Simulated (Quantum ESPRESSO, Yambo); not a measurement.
KF (Carobbiite), treated twice.

```cif
data_structure
_symmetry_space_group_name_H-M 'P 1'
_symmetry_Int_Tables_number 1
_cell_length_a 3.7786
_cell_length_b 3.7786
_cell_length_c 3.7786
_cell_angle_alpha 60.000
_cell_angle_beta 60.000
_cell_angle_gamma 60.000
_cell_volume 38.15
loop_
_atom_site_label
_atom_site_type_symbol
_atom_site_fract_x
_atom_site_fract_y
_atom_site_fract_z
_atom_site_occupancy
K1 K 0.00000 0.00000 0.00000 1
F2 F 0.50000 0.50000 0.50000 1
```

The cell and positions come from the Crystallography Open Database and are kept as given unless a step says otherwise.

The first (Yambo, G0W0 on PBE, norm-conserving files, 4×4×4 mesh, 167 bands, screening to 210.9 eV, Godby-Needs plasmon pole) moved the gap on the mesh from 6.20 eV to 9.61 eV.

Question: What gap does the second give (Yambo, evGW on PBE, norm-conserving files, 4×4×4 mesh, 167 bands, screening to 210.9 eV, Godby-Needs plasmon pole, carried to self-consistency)?

11.22 eV, that is +1.61 eV from the first. Updating W too weakens the screening and widens the gap further.

The 4×4×4 mesh is coarse for this cell, which bears on the long-range parts of exchange and screening.

Wall times in the study that this comes from, which may hold more runs than are used here (PBE, KF, 2 atoms, cutoff 72 Ry), all on 8 MPI ranks of Arm Neoverse V1, shared host:

| program | run | k-mesh | bands | screening cutoff | frequencies | runs | wall time |
| --- | --- | --- | --- | --- | --- | --- | --- |
| Quantum ESPRESSO's pw.x | SCF | 6×6×6 | – | – | – | 1 | 2.5 s |
| Quantum ESPRESSO's pw.x | states at fixed density | 4×4×4 | 167 | – | – | 1 | 6.3 s |

Each time is that of one step. Some steps read the files of earlier runs, which need not all be listed here.

[Paths, hosts, dates, memory and timing lines, banners, echoed tables and standing remarks are left out of the program output.]

[Logs are printed without paths, hosts, clocks, repeated set-up lines and the standing remarks that a program may print on its own settings, such as how far it seeks lower states.]

[Runs of the session that timed out or met a known fault of the program may be left out.]

[Hosts, paths, dates, database ids (printed as entryN), source tags and the programs' standing remarks are cut or masked in the printed files.]

[This study's Quantum ESPRESSO runs used version 7.5.]
